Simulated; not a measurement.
# Charge state +1 of Fe_Al in AlN (F-43m), part 2 of 2

One charge state (+1) of a substitutional impurity in AlN (F-43m), run in a cell of 54 host atoms with 1 Al taken out and 1 Fe put in.

Plane-wave PAW DFT, r2SCAN; relaxation and single points of a defect supercell at fixed charge in a uniform background.

So far: The starting structure; Relaxation, r2SCAN.

### Step 3. Levels and charges at this geometry

Level of this step: plane-wave PAW DFT, r2SCAN; single point of a charged defect supercell on the structure relaxed with r2SCAN; PAW set soft_1.

The relaxed structure is kept and the sampling changed to a 2×2×2 shifted mesh. This run also reports how far each state near the gap is spread.

The sampling is now a 2×2×2 shifted mesh.

File qp1.point/input.yaml:

```yaml
crystal:
  checkpoint: "../qp1.relax.run"
  host: checkpoint
total_charge: 1
basis:
  ecutwfc: 500
  xc_grid: 2
hamiltonian:
  xc: r2scan
  pseudopotentials: { kind: paw, paw: { folder: soft_1 } }
kpoints:
  mp_grid: { grid: [2, 2, 2], shift: [0.5, 0.5, 0.5] }
scf:
  occupations: { method: fermi_dirac, width: 0.01 }
  max_iter: 100
output:
  forces: true
  eigenvalues: true
  charged_corrections:
    epsilon: 4.64
    static_epsilon: 8.51
    defect_position: [0.333333, 0.666667, 0.666667]
  eigenstates: { localisation: true }
  populations: true
checkpoint:
  read: "../qp1.relax.run"
  write: "../qp1.point.run"
  compress: false
  write_wavefunctions: false
  write_every: 100000
```

Run with:

```
$ dft run input.yaml --threads 4 --pin off --max-ram 7536MiB --backend cpu --events-out ev --progress --plain --runs-dir out
```

Numbers of over 12 decimals in the logs are rounded to 6 here.

The log of the run:

```text
[...]
crystal.checkpoint: the structure is that of <dir>, a `relax` run, at its step 5: its result, under r2scan at a charge of 1 e; 54 atoms read, 0 with a starting moment; crystal.structure_sha256 for this input is
[...]
Crystal: 54 atoms, lattice volume = 563.102 Å³
Basis set: ecut = 500 eV, 14331 PW (Γ), exchange–correlation on 144×144×144 points (8 copies of the dense FFT grid, shifted against one another)
Bands: 168, of which v1, the nominal top of the filled ones, is band 114 counted from 1 (113 counted from 0)
Symmetry: 1 space group operations
[...]
k-points: 4 of 8 (time reversal used)
[...]
Stability of the state it starts from, as read at its close in the unpolarized treatment: not read negative (Ritz values of 1 − χ₀K, real part plus size of imaginary part, from 1.1 to 1.9, by its mixing steps under no symmetry)
[...]
SCF iter   9: F=-29016.856497 eV  HF=-29016.856497 eV  |F-HF|=1.95e-9  |Δ(HF+E_count)|=   5.29e-8  Δρ=1.03e-6  dr2=5.47e-9  dr2_τ=7.98e-10  ethr=4.39e-11  ⟨swp⟩=13.0  Hψ=3996  notcnv=0
SCF 1 converged in 9 iterations: F = -29016.856497 eV  dr2 = 5.47e-9
[...]
SCF converged after 9 iterations
Free energy (F): -29016.856497 eV
[...]
Internal energy: -29016.856497 eV  (E = F + TS)
E sigma→0 (E₀):  -29016.856497 eV
Fermi energy:    8.528419 eV
[...]
--- Forces (eV/Å), atoms counted from 1 ---
  atom   1  Al     0.04854978     0.03389856     0.03655935
  atom   2  N     -0.04572274    -0.04354832    -0.04320095
  [... 15 atoms left out ...]
  atom  18  N     -0.08387317     0.00336617     0.00287258
  [... 4 atoms left out ...]
  atom  23  Al     0.04089393     0.00769488     0.04268831
  [... 6 atoms left out ...]
  atom  30  N     -0.00513883    -0.07316402    -0.00312988
  atom  31  Al     0.04045454     0.04227094     0.00648383
  [... 2 atoms left out ...]
  atom  34  N     -0.00066572     0.00028538    -0.07660487
  atom  35  Fe     0.08551692     0.07261978     0.08206315
  atom  36  N     -0.05536981    -0.05403263    -0.05434530
  [... 10 atoms left out ...]
  atom  47  Al     0.02405591     0.03618307    -0.04215436
  [... 3 atoms left out ...]
  atom  51  Al     0.02162967    -0.04458898     0.03628295
  [... 1 atom left out ...]
  atom  53  Al     0.00799464     0.04153648     0.04207945
  [... 1 atom left out ...]
  max |Σ_I F_I| component: 1.11e-2 eV/Å
--- Charged-cell corrections in eV (Makov–Payne, q = +1.000 e, ε = 4.640 of the electrons, 8.510 with the ions) ---
[...]
E_corr1          = +0.542727  (monopole, q²α_M/2εL)
  F Makov-Payne    = n/a  (the rows are of the electrons' constant alone; dft place-levels tells what screens the charge)
[...]
--- Band table (eV) ---
[...]
[... further k-points left out ...]
--- Löwdin populations: 54 sites ---
  site symbol       q [e]
     0     Al      1.8761
     1      N      6.0410
  [... 15 atoms left out ...]
    17      N      5.8775
  [... 4 atoms left out ...]
    22     Al      1.8945
  [... 6 atoms left out ...]
    29      N      5.8771
    30     Al      1.8945
  [... 2 atoms left out ...]
    33      N      5.8772
    34     Fe     14.8513
    35      N      5.8822
  [... 10 atoms left out ...]
    46     Al      1.8953
  [... 3 atoms left out ...]
    50     Al      1.8953
  [... 1 atom left out ...]
    52     Al      1.8945
  [... 1 atom left out ...]
  spilling = 0.007416 (of n_electrons = 228.000000)
```

Wall time 39 s (4 threads of Arm Neoverse V2, shared host); peak memory 2.5 GiB; 2.5 min of CPU time.

Under r2SCAN at a 2×2×2 shifted mesh the largest force component on this structure is 0.09 eV/Å.

From eigenstates.tsv, first k-point; energies on the run's zero. The participation number counts the atoms that a state is spread over, of 54; bands count from 0.

| spin | band | energy (eV) | occupation | participation | largest share on | share |
| --- | --- | --- | --- | --- | --- | --- |
| both | 108 | 6.533 | 2.00 | 29.9 | N38 | 0.07 |
| both | 109 | 6.533 | 2.00 | 29.9 | N38 | 0.07 |
| both | 110 | 6.772 | 2.00 | 25.7 | N2 | 0.07 |
| both | 111 | 6.772 | 2.00 | 25.7 | N40 | 0.07 |
| both | 112 | 7.785 | 2.00 | 2.6 | Fe35 | 0.61 |
| both | 113 | 7.785 | 2.00 | 2.6 | Fe35 | 0.61 |
| both | 114 | 9.371 | 0.00 | 2.9 | Fe35 | 0.57 |
| both | 115 | 9.502 | 0.00 | 3.0 | Fe35 | 0.55 |
| both | 116 | 9.502 | 0.00 | 3.0 | Fe35 | 0.55 |
| both | 117 | 12.093 | 0.00 | 49.2 | Al37 | 0.03 |
| both | 118 | 12.117 | 0.00 | 49.0 | Al9 | 0.03 |

Under r2SCAN at the first k-point of a 2×2×2 shifted mesh, the highest filled state is spread over 3 of 54 atoms, and the lowest empty one, 1.59 eV above it, is spread over 3 of 54 atoms.

Valence electrons by atom (Löwdin), nearest atoms first, with the excess over far atoms of the same element, which can also hold differences between inequivalent host sites (the log counts sites from 0):

| atom | distance from the centre (Å) | electrons | excess |
| --- | --- | --- | --- |
| Fe35 | 0.01 | 14.851 | - |
| N36 | 1.84 | 5.882 | -0.154 |
| N34 | 1.85 | 5.877 | -0.159 |
| N30 | 1.85 | 5.877 | -0.159 |
| N18 | 1.85 | 5.877 | -0.159 |
| Al53 | 3.10 | 1.895 | 0.017 |
| Al23 | 3.10 | 1.895 | 0.017 |
| Al31 | 3.10 | 1.894 | 0.017 |

From the caveats of place-levels on the r2SCAN run of this state at a 2×2×2 shifted mesh, each cut to its opening words:

- charge +1: its alignment with the host at atomic sites is doubtful: the mean over the far sites moves by -0.1513 eV from their farther parts to their nearer, more than [...]

### Step 4. What came out

```
charge                                                                 : +1
total moment                                                           : none, the run has no spin polarisation
energy over the lowest state of this charge, uncorrected               : 0.53 eV
energy gained in the first finished relaxation of this state as set up : 1.98 eV, from the randomly displaced start
largest displacement from the ideal sites                              : 0.05 Å
neighbours of Fe35                                                     : N 1.84, N 1.85, N 1.85, N 1.85, Al 3.10, Al 3.10, Al 3.10, Al 3.11, Al 3.11, Al 3.11, Al 3.11, Al 3.11, Al 3.11, Al 3.11 Å
correction by place-levels, image charge and alignment (r2SCAN)        : 0.42 eV
move of Fe35 off its site                                              : 0.01 Å
highest filled state at the first k-point                              : spread over 3 of 54 atoms
lowest empty state at the first k-point                                : 1.59 eV above it, spread over 3 of 54 atoms
```

What this shows: At charge +1 the cell relaxes by 1.98 eV from its start (a figure that depends in part on that start) in its first finished relaxation; after the last one (r2SCAN) atoms stand up to 0.05 Å from the ideal sites; at the first k-point the highest filled state is spread over 3 of 54 atoms and the lowest empty one lies 1.59 eV above it. place-levels (r2SCAN) holds charge +1 at 4 μB (lowest), 0 μB (0.52 eV over the lowest) and 2 μB (0.76 eV over the lowest), and puts (+1/0) at 0.48 eV above the valence top, with a gap of 3.92 eV. Another run of this charge, with another spin or start, lies 0.53 eV lower under r2SCAN at a 2×2×2 shifted mesh, so this is not the ground state. The energy fell by 1.985 eV from the randomly displaced start; against the sites as typed, N36 ends farthest off, by 0.05 Å, once the mean shift is taken out. Keep in mind: r2SCAN makes the gap too small and tends to spread out bound carriers.

[Logs are printed without paths, hosts, clocks, repeated set-up lines and the standing remarks that a program may print on its own settings, such as how far it seeks lower states.]

[Hosts, paths, dates, database ids (printed as entryN), source tags and the programs' standing remarks are cut or masked in the printed files.]

[A defect's name tells the site on which it was built; relaxed atoms can leave that site.]

[For some hosts the program warned that the k-mesh of the response run may be too coarse for force constants and the static dielectric constant; such warnings are not shown here.]
